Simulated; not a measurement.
**Charge state +1 of H_i (antibonding, by Br) in Li6MgBr8 (Fm-3m)**

Aim: the structure, spin and electronic states of H_i (antibonding, by Br) in Li6MgBr8 (Fm-3m) with charge +1. The model is a cell of 60 host atoms with 1 H put in.

Main program and level: unnamed code; plane-wave PAW DFT, PBEsol; relaxation and single points of a defect supercell at fixed charge in a uniform background.

### Step 1. The structure

The cell holds 61 atoms: 24 Li, 4 Mg, 32 Br and 1 H. Cell: a = 10.847 Å, b = 10.847 Å, c = 10.847 Å, α = 90.0°, β = 90.0°, γ = 90.0°. It derives from Li6MgBr8 (space group Fm-3m). Nearest the centre at fractional (0.500, 0.500, 0.609): H61 at 0.00 Å, Br52 at 1.58 Å, Br60 at 3.01 Å, Br44 at 3.01 Å, Br39 at 3.01 Å, Br46 at 3.01 Å, Li16 at 3.11 Å, Li12 at 3.11 Å. The cell carries charge +1.

Known beforehand: the electronic dielectric constant, 3.52, and the static one, 11.03, from a response run on this crystal (DFPT, PBEsol) at that run's own cell.

The cell's shortest repeat is 10.8 Å.

### Step 2. Relaxing the atoms, PBEsol

Each atom starts 0.05 Å or so off its site in a random direction: a symmetric start keeps its symmetry, and would miss off-centre moves and Jahn–Teller distortions. Forces are taken at one point at (¼, ¼, ¼). The cell holds 1 electron fewer than the neutral one, with a uniform background that keeps it neutral on the whole.

qp1.relax/input.yaml

```yaml
crystal:
  lattice:
    - [10.84714592, 0.0, 0.0]
    - [0.0, 10.84714592, 0.0]
    - [0.0, 0.0, 10.84714592]
  atoms:
    - { symbol: Li, position: [0.25, 0.0, 0.25] }
    - { symbol: Li, position: [0.25, 0.5, 0.75] }
    - { symbol: Li, position: [0.75, 0.0, 0.75] }
    - { symbol: Li, position: [0.75, 0.5, 0.25] }
    - { symbol: Li, position: [0.0, 0.25, 0.25] }
    - { symbol: Li, position: [0.0, 0.75, 0.75] }
    - { symbol: Li, position: [0.5, 0.25, 0.75] }
    - { symbol: Li, position: [0.5, 0.75, 0.25] }
    - { symbol: Li, position: [0.0, 0.25, 0.75] }
    - { symbol: Li, position: [0.0, 0.75, 0.25] }
    - { symbol: Li, position: [0.5, 0.25, 0.25] }
    - { symbol: Li, position: [0.5, 0.75, 0.75] }
    - { symbol: Li, position: [0.25, 0.0, 0.75] }
    - { symbol: Li, position: [0.25, 0.5, 0.25] }
    - { symbol: Li, position: [0.75, 0.0, 0.25] }
    - { symbol: Li, position: [0.75, 0.5, 0.75] }
    - { symbol: Li, position: [0.25, 0.25, 0.0] }
    - { symbol: Li, position: [0.25, 0.75, 0.5] }
    - { symbol: Li, position: [0.75, 0.25, 0.5] }
    - { symbol: Li, position: [0.75, 0.75, 0.0] }
    - { symbol: Li, position: [0.25, 0.25, 0.5] }
    - { symbol: Li, position: [0.25, 0.75, 0.0] }
    - { symbol: Li, position: [0.75, 0.25, 0.0] }
    - { symbol: Li, position: [0.75, 0.75, 0.5] }
    - { symbol: Mg, position: [0.0, 0.0, 0.0] }
    - { symbol: Mg, position: [0.0, 0.5, 0.5] }
    - { symbol: Mg, position: [0.5, 0.0, 0.5] }
    - { symbol: Mg, position: [0.5, 0.5, 0.0] }
    - { symbol: Br, position: [0.25, 0.25, 0.25] }
    - { symbol: Br, position: [0.25, 0.75, 0.75] }
    - { symbol: Br, position: [0.75, 0.25, 0.75] }
    - { symbol: Br, position: [0.75, 0.75, 0.25] }
    - { symbol: Br, position: [0.25, 0.25, 0.75] }
    - { symbol: Br, position: [0.25, 0.75, 0.25] }
    - { symbol: Br, position: [0.75, 0.25, 0.25] }
    - { symbol: Br, position: [0.75, 0.75, 0.75] }
    - { symbol: Br, position: [0.0, 0.24494824, 0.0] }
    - { symbol: Br, position: [0.0, 0.74494824, 0.5] }
    - { symbol: Br, position: [0.5, 0.24494824, 0.5] }
    - { symbol: Br, position: [0.5, 0.74494824, 0.0] }
    - { symbol: Br, position: [0.25505176, 0.0, 0.5] }
    - { symbol: Br, position: [0.25505176, 0.5, 0.0] }
    - { symbol: Br, position: [0.75505176, 0.0, 0.0] }
    - { symbol: Br, position: [0.75505176, 0.5, 0.5] }
    - { symbol: Br, position: [0.24494824, 0.0, 0.0] }
    - { symbol: Br, position: [0.24494824, 0.5, 0.5] }
    - { symbol: Br, position: [0.74494824, 0.0, 0.5] }
    - { symbol: Br, position: [0.74494824, 0.5, 0.0] }
    - { symbol: Br, position: [0.0, 0.0, 0.75505176] }
    - { symbol: Br, position: [0.0, 0.5, 0.25505176] }
    - { symbol: Br, position: [0.5, 0.0, 0.25505176] }
    - { symbol: Br, position: [0.5, 0.5, 0.75505176] }
    - { symbol: Br, position: [0.0, 0.0, 0.24494824] }
    - { symbol: Br, position: [0.0, 0.5, 0.74494824] }
    - { symbol: Br, position: [0.5, 0.0, 0.74494824] }
    - { symbol: Br, position: [0.5, 0.5, 0.24494824] }
    - { symbol: Br, position: [0.0, 0.25505176, 0.5] }
    - { symbol: Br, position: [0.0, 0.75505176, 0.0] }
    - { symbol: Br, position: [0.5, 0.25505176, 0.0] }
    - { symbol: Br, position: [0.5, 0.75505176, 0.5] }
    - { symbol: H, position: [0.5, 0.5, 0.608986] }
  host:
    repeats: [1, 1, 1]
    atoms:
      - { symbol: Li, position: [0.25, 0.0, 0.25] }
      - { symbol: Li, position: [0.25, 0.5, 0.75] }
      # ... 58 more atoms of the perfect host
total_charge: 1
basis:
  ecutwfc: 420
  xc_grid: 2
hamiltonian:
  xc: pbesol
kpoints:
  mp_grid: { grid: [1, 1, 1], shift: [0.25, 0.25, 0.25] }
scf:
  occupations: { method: fixed }
  max_iter: 80
output:
  forces: true
  charged_corrections:
    epsilon: 3.52
    static_epsilon: 11.03
    defect_position: [0.5, 0.5, 0.608986]
relax:
  f_tol: 0.02
  max_steps: 80
  random_displacement: { amplitude: 0.05, seed: 8698 }
checkpoint:
  write: "../qp1.relax.run"
  compress: false
  write_wavefunctions: true
  write_every: 100000
```

Started as:

```console
$ dft run input.yaml --threads 4 --pin off --max-ram 7536MiB --backend cpu --events-out ev --progress --plain --runs-dir out
```

Numbers of over 12 decimals in the logs are rounded to 6 here.

The program printed:

```text
[... repeated set-up lines and file paths are left out, and long positions are rounded to six places ...]
Engine: dft, aarch64-unknown-linux-gnu
Pseudopotentials: kind: paw
Pseudopotential: Li, paw, valence charge 3, recommended cutoff 420 eV (normal), Li.paw
Pseudopotential: Mg, paw, valence charge 10, recommended cutoff 420 eV (normal), Mg.paw
Pseudopotential: Br, paw, valence charge 7, recommended cutoff 420 eV (normal), Br.paw
Pseudopotential: H, paw, valence charge 1, recommended cutoff 420 eV (normal), H.paw
Functional definition: PBEsol
  exchange = pbesol_x
  correlation = pbesol_c
Crystal: 61 atoms, lattice volume = 1276.281 Å³
Basis set: ecut = 420 eV, 24885 PW (Γ), exchange–correlation on 150×150×150 points (8 copies of the dense FFT grid, shifted against one another)
Bands: 229, of which v1, the nominal top of the filled ones, is band 168 counted from 1 (167 counted from 0)
Symmetry: 1 space group operations
k-points: 1
Non-local potential: Li, projectors of the file, l = 0: 3, l = 1: 2, l = 2: 1
Non-local potential: Mg, projectors of the file, l = 0: 3, l = 1: 2, l = 2: 1
Non-local potential: Br, projectors of the file, l = 0: 2, l = 1: 2, l = 2: 2
Non-local potential: H, projectors of the file, l = 0: 2, l = 1: 1
PAW form: soft (Blöchl's): semilocal exchange-correlation on the pseudo side does not see the compensation charge
PAW frozen core: Mg, regenerated for the run's functional, and the local potential with it (the file was generated under x = pbe(κ = 0.804, μ = 0.219515), c = pbe(β = 0.066725))
PAW frozen core: Br, regenerated for the run's functional, and the local potential with it (the file was generated under x = pbe(κ = 0.804, μ = 0.219515), c = pbe(β = 0.066725))
PAW one-centre angular grid: Li, 110 points (default); XC on 64 Gauss nodes
PAW one-centre angular grid: Mg, 110 points (default); XC on 64 Gauss nodes
PAW one-centre angular grid: Br, 110 points (default); XC on 64 Gauss nodes
PAW one-centre angular grid: H, 110 points (default); XC on 64 Gauss nodes
Initial density: superposition of atomic densities (neutral atoms scaled as one to the charged cell's electrons: chi_scale 0, normalization atom), corrected by the library's trained network
Initial wavefunctions: pseudopotential atomic-orbital guess
Functional: x = pbesol(κ = 0.804, μ = 0.123457), c = pbesol(β = 0.046)
SCF iter   1: F=—  HF=-100198.078271 eV  |F-HF|=—  |Δ(HF+E_count)|=         —  Δρ=4.50e-3  dr2=6.58e-1  ethr=1.77e-3  ⟨swp⟩=5.0  Hψ=717  notcnv=0  defer=59
preconditioner: auto → Resta (q_TF=auto, 2.184 Å⁻¹)  ε∞=2.9  [insulator: Δε(μ)=3.029 eV  Ē_g=12.103 eV  n_scr=250 (ndim 8)  ℏωp=16.6 eV  f_vac=0.006  ε∞_Penn≈2.9]
SCF iter   2: F=—  HF=-100197.916644 eV  |F-HF|=—  |Δ(HF+E_count)|=   1.62e-1  Δρ=1.99e-3  dr2=1.25e-1  ethr=1.96e-4  ⟨swp⟩=4.0  Hψ=338  notcnv=0  defer=59
SCF iter   3: F=—  HF=-100197.872320 eV  |F-HF|=—  |Δ(HF+E_count)|=   4.43e-2  Δρ=6.05e-4  dr2=7.64e-3  ethr=3.71e-5  ⟨swp⟩=4.0  Hψ=402  notcnv=0  defer=59
SCF iter   4: F=—  HF=-100197.869541 eV  |F-HF|=—  |Δ(HF+E_count)|=   2.78e-3  Δρ=1.77e-4  dr2=5.05e-4  ethr=2.27e-6  ⟨swp⟩=3.0  Hψ=381  notcnv=0  defer=59
SCF iter   5: F=—  HF=-100197.869642 eV  |F-HF|=—  |Δ(HF+E_count)|=   1.02e-4  Δρ=4.13e-5  dr2=2.88e-5  ethr=1.50e-7  ⟨swp⟩=2.0  Hψ=340  notcnv=0  defer=59
SCF iter   6: F=-100197.869662 eV  HF=-100197.869661 eV  |F-HF|=1.06e-6  |Δ(HF+E_count)|=   1.91e-5  Δρ=8.54e-6  dr2=2.13e-6  ethr=2.98e-9  ⟨swp⟩=5.0  Hψ=730  notcnv=0
SCF 1 converged in 6 iterations: F = -100197.869662 eV  dr2 = 2.13e-6
  greatest PAW one-centre occupation: 1.000 electrons in one spin orbital (limit 2), on the Mg atom at site 26 (counted from 0), in its partial waves of l = 0
relax step   1: F+E_penalty+E_count = -100197.86966225 eV  Δ(F+E_penalty+E_count) = +0.000e0 eV  max|allowed force component| = 2.269e0 eV/Å  Δτ_max = 0.0000 Å  (6 SCF iters, dr2 threshold 1.00e-5 eV, accepted)
[... the SCF cycles and remarks between the steps are left out from here to the last step ...]
relax step   2: F+E_penalty+E_count = -100198.67528188 eV  Δ(F+E_penalty+E_count) = -8.056e-1 eV  max|allowed force component| = 9.927e-1 eV/Å  Δτ_max = 0.1984 Å  (5 SCF iters, dr2 threshold 1.00e-4 eV, accepted)
relax step   3: F+E_penalty+E_count = -100198.79746753 eV  Δ(F+E_penalty+E_count) = -1.222e-1 eV  max|allowed force component| = 3.025e-1 eV/Å  Δτ_max = 0.1913 Å  (5 SCF iters, dr2 threshold 6.16e-5 eV, accepted)
relax step   4: F+E_penalty+E_count = -100198.83405466 eV  Δ(F+E_penalty+E_count) = -3.659e-2 eV  max|allowed force component| = 1.772e-1 eV/Å  Δτ_max = 0.2000 Å  (5 SCF iters, dr2 threshold 8.49e-6 eV, accepted)
relax step   5: F+E_penalty+E_count = -100198.84839110 eV  Δ(F+E_penalty+E_count) = -1.434e-2 eV  max|allowed force component| = 1.253e-1 eV/Å  Δτ_max = 0.1724 Å  (5 SCF iters, dr2 threshold 2.91e-6 eV, accepted)
relax step   6: F+E_penalty+E_count = -100198.87246151 eV  Δ(F+E_penalty+E_count) = -2.407e-2 eV  max|allowed force component| = 2.642e-1 eV/Å  Δτ_max = 0.1951 Å  (5 SCF iters, dr2 threshold 5.39e-6 eV, accepted)
relax step   7: F+E_penalty+E_count = -100198.91142574 eV  Δ(F+E_penalty+E_count) = -3.896e-2 eV  max|allowed force component| = 1.807e-1 eV/Å  Δτ_max = 0.1953 Å  (4 SCF iters, dr2 threshold 3.49e-5 eV, accepted)
relax step   8: F+E_penalty+E_count = -100198.95410357 eV  Δ(F+E_penalty+E_count) = -4.268e-2 eV  max|allowed force component| = 9.632e-2 eV/Å  Δτ_max = 0.1951 Å  (5 SCF iters, dr2 threshold 1.53e-5 eV, accepted)
relax step   9: F+E_penalty+E_count = -100198.97593051 eV  Δ(F+E_penalty+E_count) = -2.183e-2 eV  max|allowed force component| = 1.253e-1 eV/Å  Δτ_max = 0.1947 Å  (6 SCF iters, dr2 threshold 2.64e-6 eV, accepted)
relax step  10: F+E_penalty+E_count = -100198.97294247 eV  Δ(F+E_penalty+E_count) = +2.988e-3 eV  max|allowed force component| = 2.016e-1 eV/Å  Δτ_max = 0.0549 Å  (5 SCF iters, dr2 threshold 4.46e-6 eV, rejected (line search))
relax step  11: F+E_penalty+E_count = -100198.97890521 eV  Δ(F+E_penalty+E_count) = -2.975e-3 eV  max|allowed force component| = 7.268e-2 eV/Å  Δτ_max = 0.0267 Å  (6 SCF iters, accepted)
relax step  12: F+E_penalty+E_count = -100198.98178412 eV  Δ(F+E_penalty+E_count) = -2.879e-3 eV  max|allowed force component| = 2.923e-2 eV/Å  Δτ_max = 0.0545 Å  (5 SCF iters, dr2 threshold 1.78e-6 eV, accepted)
SCF iter   1: F=—  HF=-100198.987507 eV  |F-HF|=—  |Δ(HF+E_count)|=         —  Δρ=1.00e-3  dr2=1.05e-2  ethr=4.58e-5  ⟨swp⟩=6.0  Hψ=571  notcnv=0  defer=59
SCF iter   2: F=—  HF=-100198.985074 eV  |F-HF|=—  |Δ(HF+E_count)|=   2.43e-3  Δρ=4.88e-4  dr2=1.97e-3  ethr=3.14e-6  ⟨swp⟩=3.0  Hψ=380  notcnv=0  defer=59
SCF iter   3: F=—  HF=-100198.984685 eV  |F-HF|=—  |Δ(HF+E_count)|=   3.88e-4  Δρ=6.37e-5  dr2=5.36e-5  ethr=5.86e-7  ⟨swp⟩=2.0  Hψ=341  notcnv=0  defer=59
SCF iter   4: F=—  HF=-100198.983407 eV  |F-HF|=—  |Δ(HF+E_count)|=   1.28e-3  Δρ=1.74e-5  dr2=3.60e-6  ethr=1.60e-8  ⟨swp⟩=2.0  Hψ=339  notcnv=0  defer=59
SCF iter   5: F=—  HF=-100198.983408 eV  |F-HF|=—  |Δ(HF+E_count)|=   1.30e-6  Δρ=3.17e-6  dr2=2.10e-7  ethr=1.07e-9  ⟨swp⟩=2.0  Hψ=336  notcnv=0  defer=59
SCF iter   6: F=-100198.983408 eV  HF=-100198.983408 eV  |F-HF|=7.92e-9  |Δ(HF+E_count)|=   3.56e-8  Δρ=8.98e-7  dr2=1.13e-8  ethr=2.98e-11  ⟨swp⟩=4.0  Hψ=709  notcnv=0
SCF 13 converged in 6 iterations: F = -100198.983408 eV  dr2 = 1.13e-8
relax step  13: F+E_penalty+E_count = -100198.98340803 eV  Δ(F+E_penalty+E_count) = -1.624e-3 eV  max|allowed force component| = 1.916e-2 eV/Å  Δτ_max = 0.0235 Å  (6 SCF iters, accepted)
NSCF: frozen V_eff on 1 k-points
the band table was solved once a step of the walk had ended and its energy, with any forces and stress, was formed, with the checks that follow a solve (1249 applications of the Hamiltonian). They found nothing against the state; [...]
SCF converged after 6 iterations
Free energy (F): -100198.983408 eV
Harris-Foulkes:  -100198.983408 eV  (|F-HF|=7.92e-9)
Internal energy: -100198.983408 eV  (E = F + TS)
E sigma→0 (E₀):  -100198.983408 eV
Fermi energy:    2.377837 eV
--- Per-component energies (eV) ---
  E_band       = -3979.382537
  E_kinetic    = 5121.186499
  E_local      = -17033.832164  (includes V_loc(G=0)·N_el)
  E_nonlocal   = 1849.477805
  E_hartree    = 5341.491207
  E_xc         = -8762.984945
  E_vxc        = -3834.129569  (∫ρ·V_xc dr)
  E_paw        = -72087.855428  (= ΣΔE_a)
  E_vpaw       = -765.066851  (= ΣTr[D̂ρ^β])
  E_aug_tail   = -0.000496  (compensation charges beyond the density's cutoff)
  E_ewald      = -14629.653986
  E_core_change = 3.188100  (= ΣΔE_core)
  E_smearing   = -0.000000  (= −TS)
  E_closure    = 0.000000  (closes the sum)
  E_deformation_potential = 10.787066  (in the stress; not in F)
  Σ components = -100198.983408   (vs F -100198.983408, Δ=0.00e0)
--- Forces (eV/Å), atoms counted from 1 ---
  atom   1  Li     0.00004229     0.00072067    -0.00025427
  atom   2  Li     0.00148133     0.00131062     0.00195915
  [... 4 atoms left out ...]
  atom   7  Li     0.00055834     0.00076990    -0.00160510
  [... 4 atoms left out ...]
  atom  12  Li     0.00036256     0.00047539     0.00095322
  [... 3 atoms left out ...]
  atom  16  Li    -0.00284296     0.00174112     0.00243729
  [... 22 atoms left out ...]
  atom  39  Br    -0.00362227    -0.01577312    -0.00969478
  [... 4 atoms left out ...]
  atom  44  Br    -0.00016470     0.00200582    -0.00091863
  [... 1 atom left out ...]
  atom  46  Br     0.00068561     0.00097613    -0.00143167
  [... 5 atoms left out ...]
  atom  52  Br     0.00368089     0.01090551     0.01915913
  [... 7 atoms left out ...]
  atom  60  Br    -0.00003762    -0.00463355    -0.00192396
  atom  61  H     -0.00044681     0.00055770    -0.00460925
  max |Σ_I F_I| component: 3.78e-5 eV/Å
--- Charged-cell corrections in eV (Makov–Payne, q = +1.000 e, ε = 11.030) ---
  F (periodic)     = -100198.983408  (uncorrected; the corrections below are reported, never added to it)
  E_corr1          = +0.170740  (monopole, q²α_M/2εL)
  F Makov-Payne    = -100198.812668  (F + E_corr1; no measured alignment; for a localised charge, not one spread in a band: unchecked)
  no potential alignment in this run, which stands beside a crystal: run the host's input off dft write-host-input, and read the two finished runs by dft place-levels (neither reads a slab, a wire or a sheet, whose cell leaves a vacuum)
--- Band table (eV) ---
  k-point 0: bands = ["-71.4830", "-71.4723", "-71.2468", "-71.2206", [... 221 left out ...] "11.1169", "11.1445", "11.1626", "11.1982"]
--- Relaxed structure (13 steps of the walk, 12 accepted, 0 SCFs on fresh bases) ---
  F+E_penalty+E_count = -100198.98340803 eV   max|allowed force component| = 1.916e-2 eV/Å
  atoms:
    - { symbol: Li, position: [0.248536, 0.003272, 0.248983] }
    - { symbol: Li, position: [0.239897, 0.501477, 0.748895] }
    [... 4 atoms left out ...]
    - { symbol: Li, position: [0.500121, 0.229339, 0.772520] }
    [... 4 atoms left out ...]
    - { symbol: Li, position: [0.500301, 0.760605, 0.745360] }
    [... 3 atoms left out ...]
    - { symbol: Li, position: [0.760865, 0.501663, 0.749104] }
    [... 22 atoms left out ...]
    - { symbol: Br, position: [0.500994, 0.267147, 0.508809] }
    [... 4 atoms left out ...]
    - { symbol: Br, position: [0.756767, 0.502439, 0.499384] }
    [... 1 atom left out ...]
    - { symbol: Br, position: [0.243612, 0.502342, 0.499204] }
    [... 5 atoms left out ...]
    - { symbol: Br, position: [0.499308, 0.492107, 0.730825] }
    [... 7 atoms left out ...]
    - { symbol: Br, position: [0.500006, 0.751789, 0.498733] }
    - { symbol: H, position: [0.500191, 0.389250, 0.614983] }
```

Wall time 2.3 min (4 threads of Arm Neoverse V1, shared host); peak memory 1.9 GiB; 8.6 min of CPU time.

Relaxation path:

| step | energy less that of the first step (eV) | largest force component (eV/Å) |
| --- | --- | --- |
| 1 | 0.0000 | 2.2694 |
| 2 | -0.8056 | 0.9927 |
| 3 | -0.9278 | 0.3025 |
| 4 | -0.9644 | 0.1772 |
| 5 | -0.9787 | 0.1253 |
| 6 | -1.0028 | 0.2642 |
| 7 | -1.0418 | 0.1807 |
| 8 | -1.0844 | 0.0963 |
| 9 | -1.1063 | 0.1253 |
| 10 | -1.1033 | 0.2016 |
| 11 | -1.1092 | 0.0727 |
| 12 | -1.1121 | 0.0292 |
| 13 | -1.1137 | 0.0192 |

Relaxation step 10 was tried and not accepted.

The atoms that moved most (Å, from the sites as typed, ahead of the random displacement, the mean shift of all atoms taken out):

| atom | dx | dy | dz | length |
| --- | --- | --- | --- | --- |
| H61 | 0.000 | -1.202 | 0.066 | 1.204 |
| Li7 | -0.001 | -0.225 | 0.245 | 0.332 |
| Br52 | -0.010 | -0.086 | -0.262 | 0.276 |
| Br39 | 0.009 | 0.240 | 0.096 | 0.259 |
| Mg28 | 0.000 | -0.010 | 0.171 | 0.171 |
| Br51 | 0.000 | 0.107 | 0.067 | 0.126 |
| Li12 | 0.001 | 0.115 | -0.050 | 0.125 |
| Li16 | 0.116 | 0.017 | -0.009 | 0.117 |

The largest force component ends at 0.0192 eV/Å, within the tolerance of 0.02 eV/Å. The energy fell by 1.11 eV, counted from the randomly displaced start.

Neighbours of H61 at the end:

| atom | distance (Å) |
| --- | --- |
| Br52 | 1.680 |
| Br39 | 1.755 |
| Li7 | 2.435 |
| Br44 | 3.290 |
| Br46 | 3.291 |
| Li2 | 3.401 |
| Br31 | 3.401 |
| Br33 | 3.401 |
| Li16 | 3.406 |
| Li19 | 3.416 |
| Li21 | 3.421 |

Among the atoms that came to bonding distance: Br39–H61 1.76 Å (from 3.01).

(Part 1 of 3 ends here.)

[Logs are printed without paths, hosts, clocks, repeated set-up lines and the standing remarks that a program may print on its own settings, such as how far it seeks lower states.]

[Hosts, paths, dates, database ids (printed as entryN), source tags and the programs' standing remarks are cut or masked in the printed files.]

[A defect's name tells the site on which it was built; relaxed atoms can leave that site.]

[For some hosts the program warned that the k-mesh of the response run may be too coarse for force constants and the static dielectric constant; such warnings are not shown here.]
